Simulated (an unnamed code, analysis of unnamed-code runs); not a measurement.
# Sr4P2O(001): segregation of Te_P, part 3 of 3

Question: does neutral Te_P prefer the (001) surface of Sr4P2O or the inside, and by how much? The same defect is put at one site in each of several layers from the top towards the middle of one slab. Model: a cell of 56 host atoms with 1 P taken out and 1 Te put in.

unnamed code; plane-wave PAW DFT, PBE and LDA; a slab with vacuum, neutral defects.

So far. Step 2 (The clean slab): On a dense mesh the slab's energy differs by 2 meV an atom, so the sampling is kept; the layers are compared at one sampling, where most of this error should cancel, which was not tested. Step 3 (Does the supercell reconstruct?): Atoms end at most 0.31 Å from the small cell's positions: the larger cell lets the slab distort, and the defects are built on the new structure.

### Step 5. Energies and states

Level of this step: plane-wave PAW DFT, PBE, periodic cell with vacuum; single point of a neutral defect in a slab on the structure relaxed with PBE (unnamed code).

Single points on the relaxed structures give the energies, all at one sampling, and show where the defect's states lie.

The input, layer1_M1.point.pbe/input.yaml:

```yaml
crystal:
  lattice:
    - [9.628512, 0.0, 0.0]
    - [0.0, 9.628512, 0.0]
    - [0.0, 0.0, 27.0]
  atoms:
    - { symbol: Sr, position: [0.25940721, 0.22286902, 0.75171098] }
    - { symbol: Sr, position: [0.50127461, 0.53388209, 0.24960566] }
    - { symbol: Sr, position: [0.50135573, 0.24084909, 0.64320376] }
    - { symbol: Sr, position: [0.25032039, 0.5008033, 0.65040982] }
[... 5 atom lines left out ...]
    - { symbol: Te, position: [0.50146691, 0.50162003, 0.74403723] }
[... 6 atom lines left out ...]
    - { symbol: Sr, position: [0.50138164, 0.76543044, 0.65655602] }
[... 14 atom lines left out ...]
    - { symbol: Sr, position: [0.75243771, 0.50075708, 0.65032803] }
[... 23 atom lines left out ...]
    - { symbol: O, position: [1.00126932, 1.00212893, 0.34489587] }
basis:
  ecutwfc: 420
  xc_grid: 2
hamiltonian:
  xc: pbe
kpoints:
  mp_grid: { grid: [2, 2, 1] }
magnetization:
  spin_polarized: true
  initial_magnetization: 1
  spin_locking: { lock_magnetization: hard }
scf:
  occupations: { method: fermi_dirac, width: 0.01 }
  max_iter: 80
output:
  forces: true
  eigenvalues: true
  eigenstates: { localisation: true }
  populations: true
  efg: {}
  write_density: true
  write_potential: true
  volumetric_format: npy
checkpoint:
  write: "../layer1_M1.point.pbe.run"
  compress: false
  write_wavefunctions: false
  write_every: 100000
```

Run with:

```sh
$ dft run input.yaml --threads 4 --pin off --max-ram 18841MiB --backend cpu --events-out ev --progress --plain --runs-dir out
```

Numbers of over 12 decimals in the logs are rounded to 6 here.

The log of the run:

```text
[...]
Sr, Te: output.efg is read without spin–orbit coupling, which moves field gradients at and beside such atoms by some per cent and up to a factor of two; PAW files take it under magnetization.noncollinear and magnetization.spin_orbit
[...]
Crystal: 56 atoms, lattice volume = 2503.123 Å³
Basis set: ecut = 420 eV, 48823 PW (Γ), exchange–correlation on 144×144×384 points (8 copies of the dense FFT grid, shifted against one another)
Bands: 286, of which v1, the nominal top of the filled ones, is band 230 counted from 1 (229 counted from 0)
Symmetry: 1 space group operations
[...]
k-points: 4
[...]
Starting moments: Σ|m| = 1 μB on 56 of 56 sites
[...]
SCF iter   1: F=—  HF=-136373.568840 eV  |F-HF|=—  |Δ(HF+E_count)|=         —  Δρ=2.82e-2 (↑2.76e-2 ↓2.82e-2)  dr2=1.55e2  dr2_m=5.71e-3  M=1.000 μB ∫|m|=1.000 μB  β_m=0.30  ethr=3.10e-3  ⟨swp⟩=14.0  Hψ=15387  notcnv=0  defer=114
[...]
SCF iter  15: F=-136331.570602 eV  HF=-136331.570602 eV  |F-HF|=4.66e-10  |Δ(HF+E_count)|=   1.36e-8  Δρ=1.81e-7 (↑1.81e-7 ↓1.64e-7)  dr2=7.81e-9  dr2_m=1.04e-10  M=1.000 μB ∫|m|=1.142 μB  ethr=1.03e-11  ⟨swp⟩=14.5  Hψ=16354  notcnv=0
SCF 1 converged in 15 iterations: F = -136331.570602 eV  dr2 = 7.81e-9
[...]
WARN: The output density's exchange-correlation potential varies sharply where the density is thin. Do not read a vacuum level from v_tot or v_xc, or from such a field of the output density. [...]
SCF converged after 15 iterations
[...]
Magnetization: 1.0000 μB (230.0000 up, 229.0000 down)
Absolute magnetization: 1.1424 μB (∫|ρ↑−ρ↓|, with the PAW one-centre terms)
[...]
Per-site moments (μB) at R_I (Å): [(0.00304683, 1.012533), (0.000906545, 1.048686), (0.00178145, 1.002599), [... 53 left out ...]
Free energy (F): -136331.570602 eV
[...]
Internal energy: -136331.569888 eV  (E = F + TS)
E sigma→0 (E₀):  -136331.570245 eV
Entropy (-TS):   -0.000713 eV (-0.013 meV/atom)
Fermi energy:    4.602698 (↑ 4.811722, ↓ 3.803283) eV
[...]
--- Forces (eV/Å), atoms counted from 1 ---
  atom   1  Sr    -0.00180717    -0.00304493     0.01127888
  atom   2  Sr     0.00090673    -0.00160346    -0.00010657
  atom   3  Sr     0.00307894    -0.00062031     0.00702497
  atom   4  Sr    -0.00058948     0.00059789     0.00917120
  [... 5 atoms left out ...]
  atom  10  Te     0.00120114     0.00018335    -0.00394416
  [... 2 atoms left out ...]
  atom  13  O      0.01169157     0.00065017    -0.00365845
  [... 1 atom left out ...]
  atom  15  Sr     0.00121803     0.00634432     0.00491836
  [... 1 atom left out ...]
  atom  17  Sr    -0.00174871    -0.00231686     0.01128094
  [... 11 atoms left out ...]
  atom  29  Sr     0.00412078    -0.00322152     0.00878143
  [... 2 atoms left out ...]
  atom  32  Sr     0.00406408     0.00451199     0.00965236
  [... 8 atoms left out ...]
  atom  41  O     -0.01273782     0.00459214    -0.00040840
  [... 15 atoms left out ...]
  max |Σ_I F_I| component: 5.46e-5 eV/Å
--- PAW observables at the nuclei: V_zz in 10²¹ V/m², potentials from the cell's mean, atoms counted from 1 ---
  atom   1  Sr V_zz =    +2.453695   η = 0.5733   by run symmetry: allowed
            electrostatic potential = -5502.443444 V   contact ρ = 401069.309674 e/Å³   contact ρ_s (e/Å³): all electrons +0.556290, valence +0.553841
  [... 2 lines on atoms farther from the defect left out ...]
  atom   3  Sr V_zz =   -10.117029   η = 0.5645   by run symmetry: allowed
[...]
atom   4  Sr V_zz =   -11.616808   η = 0.5131   by run symmetry: allowed
[...]
atom  10  Te V_zz =    -2.937729   η = 0.4017   by run symmetry: allowed
[...]
atom  13  O  V_zz =    +3.234017   η = 0.1605   by run symmetry: allowed
[...]
atom  15  Sr V_zz =    +3.412729   η = 0.5772   by run symmetry: allowed
[...]
atom  17  Sr V_zz =   -11.912176   η = 0.3715   by run symmetry: allowed
[...]
atom  29  Sr V_zz =    +2.498486   η = 0.5736   by run symmetry: allowed
[...]
atom  32  Sr V_zz =   -11.664137   η = 0.5114   by run symmetry: allowed
[...]
atom  41  O  V_zz =    +3.258013   η = 0.1600   by run symmetry: allowed
[...]
--- Band table (eV; the first three rows and the last of 8) ---
[...]
[... further k-points left out ...]
--- Löwdin populations: 56 sites ---
  site symbol       q [e]    m [muB]
     0     Sr      8.4606     0.0245
     1     Sr      8.4582     0.0061
     2     Sr      8.4720     0.0114
     3     Sr      8.4727     0.0121
  [... 5 atoms left out ...]
     9     Te     17.2281     0.0023
  [... 2 atoms left out ...]
    12      O      7.3831     0.0009
  [... 1 atom left out ...]
    14     Sr      8.4614     0.0198
  [... 1 atom left out ...]
    16     Sr      8.4734     0.0120
  [... 11 atoms left out ...]
    28     Sr      8.4606     0.0244
  [... 2 atoms left out ...]
    31     Sr      8.4727     0.0121
  [... 8 atoms left out ...]
    40      O      7.3830     0.0009
  [... 15 atoms left out ...]
  spilling = 0.022643 (of n_electrons = 459.000000)
```

The job ended after 5.1 min (4 threads of Arm Neoverse V2, shared host; peak memory 13 GiB; 20 min of CPU time).

States next to the filling edge at the first k-point, on the run's own zero (eigenstates.tsv). The participation number counts the atoms that a state is spread over, of 56; bands count from 0.

```tsv
spin	band	energy (eV)	occupation	participation	largest share on	share
down	223	2.860	1.00	8.1	P38	0.25
down	224	2.877	1.00	10.8	P37	0.15
down	225	2.884	1.00	7.5	P38	0.26
down	226	2.963	1.00	6.3	P23	0.20
down	227	3.166	1.00	9.3	P23	0.16
down	228	3.213	1.00	9.0	P9	0.16
down	229	4.394	0.00	22.8	Sr48	0.07
down	230	4.536	0.00	25.4	Sr1	0.09
down	231	4.748	0.00	36.9	Sr5	0.05
down	232	4.899	0.00	22.2	Sr2	0.07
down	233	4.926	0.00	40.6	Sr15	0.04
up	226	2.963	1.00	6.3	P23	0.20
up	227	3.165	1.00	9.3	P23	0.16
up	228	3.212	1.00	9.0	P9	0.16
up	229	4.247	1.00	21.3	Sr20	0.08
up	230	4.489	1.00	25.8	Sr1	0.08
up	231	4.636	1.00	32.7	Sr33	0.06
up	232	4.861	0.01	22.0	Sr43	0.09
up	233	4.889	0.00	39.5	Sr2	0.05
up	234	5.016	0.00	23.8	Sr5	0.07
up	235	5.075	0.00	29.8	Sr15	0.07
up	236	5.144	0.00	29.5	Sr30	0.07
```

Löwdin populations of the atoms near the centre, and their excess over far atoms of the same element, which can also hold differences between inequivalent host sites (the log counts sites from 0):

```tsv
atom	distance from the centre (Å)	electrons	excess
Te10	0.43	17.228	-
Sr4	3.21	8.473	-0.006
Sr32	3.22	8.473	-0.006
Sr17	3.30	8.473	-0.005
Sr3	3.33	8.472	-0.007
Sr1	3.51	8.461	-0.018
Sr29	3.53	8.461	-0.018
O13	3.77	7.383	-0.001
```

The atoms' spheres hold 0.15 of the 1 μB, none over 0.02 μB.

Contact couplings A = (2/3) μ0 ge μB gN μN ρs / (2S h), for each element's most abundant magnetic isotope:

```tsv
atom	isotope	distance from the centre (Å)	contact spin density (e/Å³)	A (MHz)
Te10	125Te	0.43	0.946	-199.3
P53	31P	7.93	0.309	82.8
P39	31P	6.47	0.299	80.1
P52	31P	6.73	0.293	78.7
P38	31P	4.81	0.270	72.3
P11	31P	4.26	0.205	55.0
P25	31P	6.46	0.205	55.0
P24	31P	4.61	0.194	52.0
P40	31P	8.67	0.104	27.8
P12	31P	8.66	0.103	27.7
```

Spin density in the ca plane at fractional y = 0.489, through the centre, with atoms of Sr and Te and P and O within 0.45 Å of it.

Values in units of 1e-3 e/Å³, 13 rows by 16 columns, each cell a mean:
```
 1.3  1.3  1.2  0.8  0.5  0.1  0.4  0.0 -0.1  1.5  0.1  0.2  0.1  0.1  0.0  0.0
 0.7  1.6  1.4  1.1  0.7  0.1  0.3  0.1  0.0  0.2  0.2  0.2  0.2  0.1  0.0  0.0
 1.1  1.9  2.1  2.1  1.6  0.6  0.2  0.3  0.4  0.4  0.4  0.3  0.2  0.1  0.0  0.0
 1.1  1.8  2.1  2.1  1.6  0.7  0.2  0.4  0.6  0.5  0.4  0.3  0.2  0.1  0.0  0.0
 0.8  1.8  1.2  0.8  0.4  0.0  0.3  0.3  0.1  0.1  0.2  0.2  0.1  0.1  0.0  0.0
 0.5  1.6  0.3 -0.1 -0.4 -0.3  0.4  0.2  0.0  0.3  0.1  0.2  0.1  0.1  0.0  0.0
 0.5  0.8  0.1 -0.1 -0.2 -0.2  0.4  0.2  0.0  0.0  0.1  0.1  0.1  0.1  0.0  0.0
 0.6  2.0  0.5  0.0 -0.3 -0.3  0.3  0.2  0.0  0.2  0.1  0.2  0.1  0.1  0.0  0.0
 0.9  1.8  1.5  1.3  0.8  0.3  0.3  0.3  0.3  0.2  0.3  0.3  0.2  0.1  0.0  0.0
 1.2  1.9  2.3  2.3  1.8  0.8  0.2  0.4  0.6  0.5  0.4  0.3  0.2  0.1  0.0  0.0
 1.0  1.8  1.9  1.9  1.3  0.5  0.2  0.2  0.3  0.3  0.3  0.3  0.2  0.1  0.0  0.0
 0.5  1.3  1.2  0.9  0.5  0.0  0.3  0.0  0.0  0.4  0.1  0.2  0.1  0.1  0.0  0.0
 2.2  2.4  1.3  0.8  0.4  0.3  0.5 -0.1 -0.2  2.0  0.1  0.2  0.1  0.1  0.0  0.0
```
Columns run along c (16.0 Å, from fractional 0.41 to 1.00 of the cell), rows up along a (9.6 Å). Atoms in or near the plane, at fractional coordinates: Sr at (0.65, 0.25), Sr at (0.46, 0.50), Te at (0.74, 0.50), P at (0.57, 0.50), Sr at (0.65, 0.75), Sr at (0.46, 0.00), P at (0.73, 0.00), P at (0.57, 0.00).

Electrostatic potential energy in the ca plane at fractional y = 0.489, through the centre, with atoms of Sr and Te and P and O within 0.45 Å of it. With pseudopotentials it is smooth inside the atoms' cores, unlike the true potential.

Ten even steps from '0' (-65 eV) to '9' (8 eV), each cell a mean:
```
87300589985103799999985114899999999999999999
98756789998657999999998668999999999999999999
99888899999999999889999999999999999999999999
99999999999999998667899999999999999999999999
99999999999999985102689999999999999999999999
99999999999999972000489999999999999999999999
99999999999999983000589999999999999999999999
99999999999999987435799999999999999999999999
99988999999999998888999999999999999999999999
98766789999878999999999877789999999999999999
87301479997424799999998799879999999999999999
86000178995001699999997899978999999999999999
87100279996202799999997799978999999999999999
98644689998657899999998777789999999999999999
99888899999999999889999888899999999999999999
99999999999999998667899999999999999999999999
99999999999999985102689999999999999999999999
99999999999999972000489999999999999999999999
99999999999999983000589999999999999999999999
99999999999999987435799999999999999999999999
99999999999999998888999999999999999999999999
98877899999878999999999889999999999999999999
87522689996325899999996336899999999999999999
87200379984002799999984003899999999999999999
```
Columns run along c (16.0 Å, from fractional 0.41 to 1.00 of the cell; values clipped at the 3rd and 97th percentile), rows up along a (9.6 Å). Atoms in or near the plane, at fractional coordinates: Sr at (0.65, 0.25), Sr at (0.46, 0.50), Te at (0.74, 0.50), P at (0.57, 0.50), Sr at (0.65, 0.75), Sr at (0.46, 0.00), P at (0.73, 0.00), P at (0.57, 0.00).

Valence density in the ca plane at fractional y = 0.489, through the centre, with atoms of Sr and Te and P and O within 0.45 Å of it. It is the smooth field of the valence electrons, not physical close to the nuclei.

Values in units of 1e0 e/Å³, 13 rows by 16 columns, each cell a mean:
```
0.5 1.7 0.3 0.4 0.5 0.3 0.1 0.2 0.6 0.4 0.1 0.0 0.0 0.0 0.0 0.0
0.1 0.2 0.1 0.1 0.3 0.2 0.3 0.2 0.2 0.2 0.0 0.0 0.0 0.0 0.0 0.0
0.0 0.0 0.0 0.0 0.1 0.3 2.1 0.9 0.1 0.0 0.0 0.0 0.0 0.0 0.0 0.0
0.0 0.0 0.0 0.0 0.1 0.4 2.3 1.1 0.1 0.0 0.0 0.0 0.0 0.0 0.0 0.0
0.1 0.1 0.0 0.1 0.2 0.2 0.5 0.2 0.2 0.2 0.1 0.0 0.0 0.0 0.0 0.0
0.5 1.7 0.3 0.3 0.6 0.3 0.1 0.1 1.3 2.9 0.2 0.0 0.0 0.0 0.0 0.0
0.9 2.5 0.6 0.4 0.4 0.4 0.1 0.1 3.5 8.2 0.3 0.0 0.0 0.0 0.0 0.0
0.3 1.0 0.2 0.2 0.5 0.3 0.1 0.1 0.7 1.2 0.2 0.0 0.0 0.0 0.0 0.0
0.0 0.1 0.0 0.1 0.1 0.2 1.1 0.4 0.1 0.1 0.0 0.0 0.0 0.0 0.0 0.0
0.0 0.0 0.0 0.0 0.0 0.5 2.3 1.2 0.1 0.0 0.0 0.0 0.0 0.0 0.0 0.0
0.0 0.0 0.0 0.1 0.1 0.3 1.6 0.6 0.1 0.1 0.0 0.0 0.0 0.0 0.0 0.0
0.1 0.4 0.1 0.2 0.4 0.2 0.1 0.2 0.4 0.2 0.0 0.0 0.0 0.0 0.0 0.0
0.7 2.2 0.4 0.5 0.4 0.4 0.1 0.3 0.5 0.5 0.1 0.0 0.0 0.0 0.0 0.0
```
Columns run along c (16.0 Å, from fractional 0.41 to 1.00 of the cell), rows up along a (9.6 Å). Atoms in or near the plane, at fractional coordinates: Sr at (0.65, 0.25), Sr at (0.46, 0.50), Te at (0.74, 0.50), P at (0.57, 0.50), Sr at (0.65, 0.75), Sr at (0.46, 0.00), P at (0.73, 0.00), P at (0.57, 0.00).

Against the clean slab and P (black phosphorus) and Te (trigonal tellurium):

```tsv
layer	depth (Å)	total moment (μB)	formation energy (eV)	against the deepest layer (eV)
1	0.56	1	-0.74	-0.66
2	4.91	1	-0.08	0.00
```

### Step 6. The same structures under LDA

LDA on the same structures tests whether the order of the layers belongs to the functional.

layer1_M1.point.lda/input.yaml, as its differences from layer1_M1.point.pbe/input.yaml of step 5:

```diff
@@ -22,3 +22,3 @@
 hamiltonian:
-  xc: pbe
+  xc: lda
 kpoints:
@@ -37,8 +37,4 @@
   populations: true
-  efg: {}
-  write_density: true
-  write_potential: true
-  volumetric_format: npy
 checkpoint:
-  write: "../layer1_M1.point.pbe.run"
+  write: "../layer1_M1.point.lda.run"
   compress: false
```

The log of the run:

```text
[...]
Crystal: 56 atoms, lattice volume = 2503.123 Å³
Basis set: ecut = 420 eV, 48823 PW (Γ), exchange–correlation on 144×144×384 points (8 copies of the dense FFT grid, shifted against one another)
Bands: 286, of which v1, the nominal top of the filled ones, is band 230 counted from 1 (229 counted from 0)
Symmetry: 1 space group operations
[...]
k-points: 4
[...]
Starting moments: Σ|m| = 1 μB on 56 of 56 sites
[...]
SCF iter   1: F=—  HF=-132482.526112 eV  |F-HF|=—  |Δ(HF+E_count)|=         —  Δρ=2.66e-2 (↑2.60e-2 ↓2.66e-2)  dr2=1.46e2  dr2_m=5.67e-3  M=1.000 μB ∫|m|=1.000 μB  β_m=0.30  ethr=3.10e-3  ⟨swp⟩=14.5  Hψ=15836  notcnv=0  defer=112
[...]
[... 2 atoms left out ...]
  atom  32  Sr     0.01061006     0.00636848     0.06941013
  [... 8 atoms left out ...]
  atom  41  O      0.00829639    -0.01685049     0.06342339
  [... 15 atoms left out ...]
  max |Σ_I F_I| component: 1.76e-4 eV/Å
--- Band table (eV; the first three rows and the last of 8) ---
[...]
[... further k-points left out ...]
--- Löwdin populations: 56 sites ---
  site symbol       q [e]    m [muB]
     0     Sr      8.4760     0.0248
     1     Sr      8.4747     0.0069
     2     Sr      8.4870     0.0120
     3     Sr      8.4878     0.0130
  [... 5 atoms left out ...]
     9     Te     17.2080     0.0029
  [... 2 atoms left out ...]
    12      O      7.3629     0.0011
  [... 1 atom left out ...]
    14     Sr      8.4763     0.0194
  [... 1 atom left out ...]
    16     Sr      8.4887     0.0131
  [... 11 atoms left out ...]
    28     Sr      8.4760     0.0246
  [... 2 atoms left out ...]
    31     Sr      8.4878     0.0130
  [... 8 atoms left out ...]
    40      O      7.3628     0.0011
  [... 15 atoms left out ...]
  spilling = 0.023311 (of n_electrons = 459.000000)
[key lines of the parts left out:]
SCF converged after 14 iterations
Magnetization: 1.0000 μB (230.0000 up, 229.0000 down)
Free energy (F): -132441.303714 eV
Fermi energy:    4.266772 (↑ 4.511905, ↓ 3.499453) eV
```

Wall time 4.8 min (4 threads); peak memory 13 GiB; 18 min of CPU time.

Against the clean slab and P (black phosphorus) and Te (trigonal tellurium):

```tsv
layer	depth (Å)	total moment (μB)	formation energy (eV)	against the deepest layer (eV)
1	0.56	1	-0.87	-0.64
2	4.91	1	-0.23	0.00
```

The highest layer obtained now stands −0.64 eV from the deepest, against −0.66 eV before.

### Step 7. Summary of results

```yaml
highest_less_deepest_of_the_layers_obtained_pbe: -0.66 eV
layer_of_the_lowest_energy_pbe: 1
highest_less_deepest_of_the_layers_obtained_lda: -0.64 eV
layer_of_the_lowest_energy_lda: 1
```

In words: Under PBE Te_P is 0.66 eV lower in layer 1 than in layer 2, 4.9 Å down, so it segregates to the surface. At 600 K the Boltzmann factor between the best layer and the deepest is about 10^6 a site, entropy of vibration left out. The functionals give the same layer as lowest. In layer 1 and 2 the held moment leaves filled levels above empty ones of the other spin, so that state is a constrained one and its energy an upper bound. The clean slab's gap at this sampling is 1.20 eV. Limits: neutral states alone; one site a layer, which need not be the same crystallographic site in every layer, at most four layers; one defect on one side of the slab, 9.6 Å from its images and with no dipole correction; the deepest layer of so thin a slab is not yet bulk, and the thickness was not varied; the in-plane lattice is the database's, not relaxed here; no adsorbates, no temperature.

[Logs are printed without paths, hosts, clocks, repeated set-up lines and the standing remarks that a program may print on its own settings, such as how far it seeks lower states.]

[Hosts, paths, dates, database ids (printed as entryN), source tags and the programs' standing remarks are cut or masked in the printed files.]

[Maps of the electrostatic potential energy from the unnamed code leave out the sawtooth potential of an applied field or a dipole correction, so their vacuum need not be flat.]
